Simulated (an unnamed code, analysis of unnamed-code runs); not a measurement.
# Capture and optical transitions at Sn_Mg in MgS (Fm-3m) (+1/0)

How strongly does a change of charge at Sn_Mg couple to the lattice of MgS (Fm-3m)? We take a cell of 64 host atoms with 1 Mg taken out and 1 Sn put in, with the states relaxed beforehand.

Method: plane-wave PAW DFT, PBEsol; two charge states of a defect supercell on the line between their minima, with what follows for optical transitions and capture, in the unnamed code.

## 1. The starting structure

The cell holds 64 atoms: 31 Mg, 32 S and 1 Sn. Cell: a = 10.364 Å, b = 10.364 Å, c = 10.364 Å, α = 90.0°, β = 90.0°, γ = 90.0°. It derives from MgS (space group Fm-3m). Nearest the centre at fractional (0.500, 0.500, 0.500): Sn57 at 0.01 Å, S46 at 2.69 Å, S61 at 2.70 Å, S63 at 2.70 Å, S31 at 2.70 Å, S53 at 2.70 Å, S62 at 2.71 Å, Mg42 at 3.70 Å.

Screening for the image-charge correction: ε∞ = 5.53, ε0 = 14.81, from a response run on this crystal (DFPT, PBEsol) at that run's own cell.

The cell's shortest repeat is 10.4 Å.

Found beforehand by place-levels on the two relaxed states: the level (+1/0) lies 0.92 eV above the valence top of a gap of 2.73 eV (PBEsol). Its points were sampled on a finer mesh than the zone-centre runs below, since the zone centre alone misses the host's energy in this cell.

## 2. Charge 0 at its own minimum

This point is the zero of the line: the relaxed structure of the state that holds the electron.

Contents of cc1.q0.l0/input.yaml:

```yaml
crystal:
  lattice:
    - [10.3639608, 0.0, 0.0]
    - [0.0, 10.3639608, 0.0]
    - [0.0, 0.0, 10.3639608]
  atoms:
    - { symbol: Mg, position: [-9.436234e-05, 0.00094010079, -0.00025111435] }
    - { symbol: Mg, position: [-0.00012077049, 0.25048839351, 0.24935254387] }
    - { symbol: Mg, position: [0.24948099889, 0.0009196096, 0.24933443955] }
    - { symbol: Mg, position: [0.24949467113, 0.25053501097, -0.00023251502] }
    - { symbol: S, position: [-0.00011903109, 0.0009017163, 0.24880141725] }
    - { symbol: S, position: [-9.628401e-05, 0.24999562313, -0.00020538268] }
    - { symbol: S, position: [0.24894731587, 0.00093772905, -0.00025064436] }
    - { symbol: S, position: [0.25053816266, 0.25157024951, 0.25043324341] }
    - { symbol: Mg, position: [-0.00011137251, 0.00091839116, 0.49976807543] }
    - { symbol: Mg, position: [-0.00010385887, 0.25051287669, 0.750186833] }
    - { symbol: Mg, position: [0.24950952733, 0.00093548166, 0.75014892709] }
    - { symbol: Mg, position: [0.24712641708, 0.24819574576, 0.4997788053] }
    - { symbol: S, position: [-0.00011705111, 0.00094621201, 0.75071067615] }
    - { symbol: S, position: [-0.00012968324, 0.24873071588, 0.49974779731] }
    - { symbol: S, position: [0.2476975139, 0.00094428383, 0.49974827777] }
    - { symbol: S, position: [0.25054243994, 0.25159473229, 0.74912440303] }
    - { symbol: Mg, position: [-9.552359e-05, 0.50095230547, -0.00019988304] }
    - { symbol: Mg, position: [-0.00010242388, 0.75132930841, 0.24934291556] }
    - { symbol: Mg, position: [0.24712068217, 0.50090270955, 0.24703171527] }
    - { symbol: Mg, position: [0.24948567211, 0.75134481148, -0.00023138117] }
    - { symbol: S, position: [-0.00011797418, 0.50092533009, 0.24760324458] }
    - { symbol: S, position: [-0.00011816215, 0.75189212754, -0.00026402989] }
    - { symbol: S, position: [0.24771085176, 0.50093889589, -0.00021393392] }
    - { symbol: S, position: [0.25053710261, 0.75026619773, 0.25040933012] }
    - { symbol: Mg, position: [-0.00013032869, 0.50090591534, 0.49980123116] }
    - { symbol: Mg, position: [-9.732056e-05, 0.75134562424, 0.75015934338] }
    - { symbol: Mg, position: [0.2471589519, 0.50096205634, 0.75251951116] }
    - { symbol: Mg, position: [0.24710782178, 0.75369087376, 0.49974455373] }
    - { symbol: S, position: [-9.517465e-05, 0.50091556047, 0.75196682871] }
    - { symbol: S, position: [-0.0001298117, 0.75310242681, 0.49976977409] }
    - { symbol: S, position: [0.2392026748, 0.50094383483, 0.4997828543] }
    - { symbol: S, position: [0.25055612668, 0.75030646942, 0.749103992] }
    - { symbol: Mg, position: [0.49989858259, 0.00096118999, -0.00024284845] }
    - { symbol: Mg, position: [0.49987508292, 0.2481944891, 0.24702531146] }
    - { symbol: Mg, position: [0.75029223928, 0.00093652889, 0.24932653047] }
    - { symbol: Mg, position: [0.75031313167, 0.25052250185, -0.00023756694] }
    - { symbol: S, position: [0.49988249934, 0.00093099255, 0.24755507405] }
    - { symbol: S, position: [0.49988555102, 0.24877558071, -0.00022384948] }
    - { symbol: S, position: [0.75085059951, 0.00095378358, -0.00025561538] }
    - { symbol: S, position: [0.74921910859, 0.25158328753, 0.25042410262] }
    - { symbol: Mg, position: [0.49986166719, 0.00095783522, 0.4997384289] }
    - { symbol: Mg, position: [0.49989481791, 0.24821061044, 0.75251084862] }
    - { symbol: Mg, position: [0.75029731113, 0.00095206147, 0.75014017616] }
    - { symbol: Mg, position: [0.75261177286, 0.24819581345, 0.49978240202] }
    - { symbol: S, position: [0.49990045699, 0.00095080611, 0.75194077313] }
    - { symbol: S, position: [0.49987280434, 0.24028029575, 0.49977649394] }
    - { symbol: S, position: [0.75206771276, 0.00094688353, 0.49974372131] }
    - { symbol: S, position: [0.74924181323, 0.25162299084, 0.74912730961] }
    - { symbol: Mg, position: [0.49990548521, 0.50098050986, -0.00018442161] }
    - { symbol: Mg, position: [0.49988349138, 0.75367198375, 0.2470218837] }
    - { symbol: Mg, position: [0.75264140996, 0.50092429561, 0.24702445045] }
    - { symbol: Mg, position: [0.75030440089, 0.75135957058, -0.00022876751] }
    - { symbol: S, position: [0.49986938204, 0.50093179756, 0.23914494509] }
    - { symbol: S, position: [0.49989936552, 0.75312802339, -0.0002292578] }
    - { symbol: S, position: [0.75207713301, 0.50093763428, -0.00022436645] }
    - { symbol: S, position: [0.74924292549, 0.75027537117, 0.25041072019] }
    - { symbol: Sn, position: [0.49986940764, 0.50095253745, 0.49979239863] }
    - { symbol: Mg, position: [0.49989602667, 0.75367740522, 0.75249913646] }
    - { symbol: Mg, position: [0.7526445639, 0.50097700572, 0.75251399577] }
    - { symbol: Mg, position: [0.752615369, 0.75368777867, 0.49975059277] }
    - { symbol: S, position: [0.49988417553, 0.50093810278, 0.76047982346] }
    - { symbol: S, position: [0.49987489828, 0.7616235995, 0.49975990703] }
    - { symbol: S, position: [0.76054763319, 0.50093457833, 0.49977369475] }
    - { symbol: S, position: [0.74923575413, 0.75030105549, 0.74911250949] }
  host:
    repeats: [2, 2, 2]
    atoms:
      - { symbol: Mg, position: [0.0, 0.0, 0.0] }
      - { symbol: Mg, position: [0.0, 0.5, 0.5] }
      # ... 6 more atoms of the perfect host
basis:
  ecutwfc: 420
  xc_grid: 2
hamiltonian:
  xc: pbesol
kpoints:
  mp_grid: { grid: [1, 1, 1] }
scf:
  occupations: { method: fermi_dirac, width: 0.01 }
  max_iter: 80
output:
  forces: true
  charged_corrections:
    epsilon: 5.53
    static_epsilon: 14.81
    defect_position: [0.5, 0.5, 0.5]
  eigenvalues: true
checkpoint:
  read: "../q0.relax_smeared.run"
  write: "../cc1.q0.l0.run"
  compress: false
  write_wavefunctions: false
  write_every: 100000
```

On the command line:

```bash
$ dft run input.yaml --threads 4 --pin off --max-ram 14131MiB --backend cpu --events-out ev --progress --plain --runs-dir out
```

Numbers of over 12 decimals in the logs are rounded to 6 here.

The log of the run:

```text
[... repeated set-up lines and file paths are left out, and long positions are rounded to six places ...]
Engine: dft, aarch64-unknown-linux-gnu
Pseudopotentials: kind: paw
Pseudopotential: Mg, paw, valence charge 10, recommended cutoff 420 eV (normal), Mg.paw
Pseudopotential: S, paw, valence charge 6, recommended cutoff 420 eV (normal), S.paw
Pseudopotential: Sn, paw, valence charge 14, recommended cutoff 420 eV (normal), Sn.paw
Functional definition: PBEsol
  exchange = pbesol_x
  correlation = pbesol_c
Crystal: 64 atoms, lattice volume = 1113.210 Å³
Basis set: ecut = 420 eV, 21823 PW (Γ), exchange–correlation on 144×144×144 points (8 copies of the dense FFT grid, shifted against one another)
Bands: 322, of which v1, the nominal top of the filled ones, is band 258 counted from 1 (257 counted from 0)
Symmetry: 1 space group operations
Space group: P1 (ITA 1), of the structure as read, at distance tolerance 1.0e-4 Å
k-points: 1
Non-local potential: Mg, projectors of the file, l = 0: 3, l = 1: 2, l = 2: 1
Non-local potential: S, projectors of the file, l = 0: 2, l = 1: 2, l = 2: 2
Non-local potential: Sn, projectors of the file, l = 0: 2, l = 1: 2, l = 2: 2, l = 3: 2
PAW form: soft (Blöchl's): semilocal exchange-correlation on the pseudo side does not see the compensation charge
PAW frozen core: Mg, regenerated for the run's functional, and the local potential with it (the file was generated under x = pbe(κ = 0.804, μ = 0.219515), c = pbe(β = 0.066725))
PAW frozen core: S, regenerated for the run's functional, and the local potential with it (the file was generated under x = pbe(κ = 0.804, μ = 0.219515), c = pbe(β = 0.066725))
PAW frozen core: Sn, regenerated for the run's functional, and the local potential with it (the file was generated under x = pbe(κ = 0.804, μ = 0.219515), c = pbe(β = 0.066725))
PAW one-centre angular grid: Mg, 110 points (default); XC on 64 Gauss nodes
PAW one-centre angular grid: S, 110 points (default); XC on 64 Gauss nodes
PAW one-centre angular grid: Sn, 590 points (default); XC on 64 Gauss nodes
Initial density: read from a saved state, or passed on in memory by an earlier SCF of this step, an earlier step, the calling program or the single point that the run made first
Initial wavefunctions: those read from a saved state, or passed on in memory by an earlier step or the calling program
Functional: x = pbesol(κ = 0.804, μ = 0.123457), c = pbesol(β = 0.046)
SCF iter   1: F=—  HF=-93630.867988 eV  |F-HF|=—  |Δ(HF+E_count)|=         —  Δρ=2.33e-6  dr2=6.45e-8  ethr=3.95e-11  ⟨swp⟩=4.0  Hψ=796  notcnv=0
preconditioner: auto → Resta (q_TF=auto, 2.400 Å⁻¹)  ε∞=4.0  [insulator: Δε(μ)=2.013 eV  Ē_g=10.270 eV  σ=0.010 eV  W_gap=1.00  n_scr=250 (ndim 8)  ℏωp=17.9 eV  f_vac=0.000  D(μ)=0.00/eV (n_scr^D=0)  ε∞_Penn≈4.0]
SCF iter   2: F=-93630.867988 eV  HF=-93630.867988 eV  |F-HF|=3.20e-10  |Δ(HF+E_count)|=   3.35e-9  Δρ=1.25e-6  dr2=1.86e-8  ethr=1.25e-11  ⟨swp⟩=3.0  Hψ=739  notcnv=0
SCF 1 converged in 2 iterations: F = -93630.867988 eV  dr2 = 1.86e-8
  greatest PAW one-centre occupation: 1.000 electrons in one spin orbital (limit 2), on the Mg atom at site 24 (counted from 0), in its partial waves of l = 0
SCF converged after 2 iterations
Free energy (F): -93630.867988 eV
Harris-Foulkes:  -93630.867988 eV  (|F-HF|=3.20e-10)
Internal energy: -93630.867988 eV  (E = F + TS)
E sigma→0 (E₀):  -93630.867988 eV
Fermi energy:    8.345907 eV
--- Per-component energies (eV) ---
  E_band       = -10208.459089
  E_kinetic    = 6051.070276
  E_local      = -52311.946939  (includes V_loc(G=0)·N_el)
  E_nonlocal   = 3850.445287
  E_hartree    = 18838.691073
  E_xc         = -4402.935380
  E_vxc        = -4123.299423  (∫ρ·V_xc dr)
  E_paw        = -31481.605094  (= ΣΔE_a)
  E_vpaw       = -1352.120677  (= ΣTr[D̂ρ^β])
  E_aug_tail   = -0.000076  (compensation charges beyond the density's cutoff)
  E_ewald      = -34178.679082
  E_core_change = 4.091948  (= ΣΔE_core)
  E_smearing   = -0.000000  (= −TS)
  E_closure    = -0.000000  (closes the sum)
  Σ components = -93630.867988   (vs F -93630.867988, Δ=0.00e0)
--- Forces (eV/Å), atoms counted from 1 ---
  atom   1  Mg    -0.00026296     0.00011301     0.00035225
  atom   2  Mg    -0.00004886     0.00049621     0.00030494
  [... 9 atoms left out ...]
  atom  12  Mg     0.00017369     0.00056161    -0.00008643
  [... 18 atoms left out ...]
  atom  31  S      0.00000384    -0.00022596    -0.00035185
  [... 10 atoms left out ...]
  atom  42  Mg    -0.00012316     0.00003475     0.00047265
  [... 1 atom left out ...]
  atom  44  Mg     0.00014803     0.00024278    -0.00048361
  [... 1 atom left out ...]
  atom  46  S      0.00018353    -0.00016943    -0.00026997
  [... 6 atoms left out ...]
  atom  53  S      0.00071764     0.00035692    -0.00133611
  [... 3 atoms left out ...]
  atom  57  Sn     0.00028886    -0.00012879     0.00041245
  [... 3 atoms left out ...]
  atom  61  S      0.00029553     0.00067248    -0.00096194
  atom  62  S      0.00004429    -0.00008107    -0.00005002
  atom  63  S     -0.00026467     0.00038042     0.00000667
  [... 1 atom left out ...]
  max |Σ_I F_I| component: 4.07e-5 eV/Å
--- Band table (eV) ---
  k-point 0: bands = ["-67.7051", "-67.7050", "-67.7049", "-67.7049", [... 314 left out ...] "14.2921", "14.3645", "14.3645", "14.3646"]
```

The job ended after 4.8 s (4 threads of Arm Neoverse V2, shared host; peak memory 1.3 GiB; 17 s of CPU time).

## 3. The two energy curves

To see how much energy the lattice takes up, both states are solved on one line of structures that joins their minima and runs past them.

Structures on the straight line R(λ) = R₀ + λ (R₁ − R₀), with the centre of mass held: λ = 0 is the minimum of charge 0, λ = 1 that of charge +1. Each run starts from a saved state.

One of them, charge +1, moment 1, at λ = -1:

The input cc1.qp1_M1.lm1/input.yaml repeats cc1.q0.l0/input.yaml but for the atoms, which stand at λ = -1, and these sections:

```yaml
total_charge: 1
magnetization:
  spin_polarized: true
  initial_magnetization: 1
  spin_locking: { lock_magnetization: hard }
output:
  forces: true
  charged_corrections:
    epsilon: 5.53
    static_epsilon: 14.81
    defect_position: [0.5, 0.5, 0.5]
checkpoint:
  read: "../qp1_M1.relax_smeared.run"
  write: "../cc1.qp1_M1.lm1.run"
  compress: false
  write_wavefunctions: false
  write_every: 100000
```

The log of the run:

```text
[...]
Warning: checkpoint.read: the run can stay near the saved state's solution: 64 site(s) moved relative to the saved geometry (max |Δs| = 1.725e-2 fractional); [...]
[...]
Crystal: 64 atoms, lattice volume = 1113.210 Å³
Basis set: ecut = 420 eV, 21823 PW (Γ), exchange–correlation on 144×144×144 points (8 copies of the dense FFT grid, shifted against one another)
[...]
E_corr1          = +0.356431  (monopole, q²α_M/2εL)
  F Makov-Payne    = n/a  (the rows are of the electrons' constant alone; dft place-levels tells what screens the charge)
  no potential alignment in this run, which stands beside a crystal: run the host's input off dft write-host-input, and read the two finished runs by dft place-levels (neither reads a slab, a wire or a sheet, whose cell leaves a vacuum)
--- Band table (eV) ---
[...]
[key lines of the parts left out:]
SCF converged after 9 iterations
Magnetization: 1.0000 μB (258.0000 up, 257.0000 down)
Free energy (F): -93637.340057 eV
Fermi energy:    6.715853 (↑ 8.035868, ↓ 6.715853) eV
```

It took 23 s on 4 threads; peak memory 2.1 GiB; 90 s of CPU time.

One of them, charge 0, at λ = -1:

The input cc1.q0.lm1/input.yaml has the atoms of cc1.qp1_M1.lm1/input.yaml; these sections differ:

```yaml
checkpoint:
  read: "../q0.relax_smeared.run"
  write: "../cc1.q0.lm1.run"
  compress: false
  write_wavefunctions: false
  write_every: 100000
```

Left out against it: total_charge and magnetization.

The log of the run:

```text
[...]
Crystal: 64 atoms, lattice volume = 1113.210 Å³
Basis set: ecut = 420 eV, 21823 PW (Γ), exchange–correlation on 144×144×144 points (8 copies of the dense FFT grid, shifted against one another)
Bands: 322, of which v1, the nominal top of the filled ones, is band 258 counted from 1 (257 counted from 0)
Symmetry: 1 space group operations
[...]
k-points: 1
[...]
atom  46  S      0.00033844     0.89583651    -0.00071578
  [... 6 atoms left out ...]
  atom  53  S      0.00121958     0.00027161     0.89343594
  [... 3 atoms left out ...]
  atom  57  Sn     0.00064188    -0.00018590    -0.00012846
  [... 3 atoms left out ...]
  atom  61  S      0.00035600     0.00099931    -0.89782035
  atom  62  S     -0.00017404    -0.89597826    -0.00017913
  atom  63  S     -0.89676970     0.00103405    -0.00018700
  [... 1 atom left out ...]
  max |Σ_I F_I| component: 1.86e-5 eV/Å
--- Band table (eV) ---
[...]
[key lines of the parts left out:]
SCF converged after 6 iterations
Free energy (F): -93630.590978 eV
Fermi energy:    8.086656 eV
```

The job ended after 11 s (4 threads; peak memory 1.3 GiB).

Energies over each state's lowest point (eV):

| λ | Q (amu½ Å) | charge +1, moment 1 | charge 0 |
| --- | --- | --- | --- |
| -1 | -1.341 | 1.0131 * | 0.2770 |
| -0.5 | -0.670 | 0.6029 | 0.0680 |
| 0 | 0.000 | 0.2688 | 0.0000 |
| 0.25 | 0.335 | 0.1515 | 0.0166 |
| 0.5 | 0.670 | 0.0676 | 0.0658 |
| 0.75 | 1.006 | 0.0170 | 0.1468 |
| 1 | 1.341 | 0.0000 | 0.2591 |
| 1.5 | 2.011 | 0.0682 | 0.5750 |
| 2 | 2.682 | 0.2761 | 1.0110 |

A star marks a point that may lie on another electronic state: levels at the Fermi energy are partly filled, the spin density has changed much against the state's minimum, or the energy drops under the curve of the other points.

The 18 points took 4.7 min together, 11 s each at the median.

On a common scale the upper curve is charge +1 with an electron at the conduction bottom, so its minimum is set 1.81 eV (gap less level) over that of charge 0.

## 4. Configuration-coordinate diagram

Each curve is fitted by a parabola E = ½ Ω² Q² through its own minimum; ħΩ is the phonon energy of the one effective mode and S = relaxation energy / ħΩ its Huang–Rhys factor.

Starred points are left out of the fits.

ΔQ = 1.341 amu½ Å, ΔR = 0.238 Å, so the mode's mass is 31.7 amu.

| state | ħΩ (meV) | relaxation energy (eV) | S | largest miss of the parabola (meV) |
| --- | --- | --- | --- | --- |
| charge +1, moment 1 | 35.4 | 0.269 | 7.60 | 6.8 |
| charge 0 | 34.4 | 0.259 | 7.53 | 22.2 |

The fit is rough: for the lower state it misses by up to 22 meV, the two points next to the minimum give ħΩ = 36 meV, and relaxation energy and ΔQ alone give 35 meV.

Move from the lower to the upper state's minimum by atom:

| atom | x (Å) | y (Å) | z (Å) | size |
| --- | --- | --- | --- | --- |
| S61 | 0.0000 | 0.0000 | -0.0870 | 0.0870 |
| S31 | 0.0870 | 0.0000 | 0.0000 | 0.0870 |
| S62 | 0.0000 | -0.0870 | 0.0000 | 0.0870 |
| S63 | -0.0870 | 0.0000 | 0.0000 | 0.0870 |
| S46 | 0.0000 | 0.0870 | 0.0000 | 0.0870 |
| S53 | 0.0000 | 0.0000 | 0.0860 | 0.0860 |
| S37 | 0.0000 | 0.0000 | 0.0260 | 0.0260 |
| S14 | 0.0000 | 0.0260 | 0.0000 | 0.0260 |
| S29 | 0.0000 | 0.0000 | -0.0260 | 0.0260 |
| S54 | 0.0000 | -0.0260 | 0.0000 | 0.0260 |
| S47 | -0.0260 | 0.0000 | 0.0000 | 0.0260 |
| S55 | -0.0260 | 0.0000 | 0.0000 | 0.0260 |

(Continued in part 2 of 3.)

[Logs are printed without paths, hosts, clocks, repeated set-up lines and the standing remarks that a program may print on its own settings, such as how far it seeks lower states.]

[Hosts, paths, dates, database ids (printed as entryN), source tags and the programs' standing remarks are cut or masked in the printed files.]

[For some hosts the program warned that the k-mesh of the response run may be too coarse for force constants and the static dielectric constant; such warnings are not shown here.]
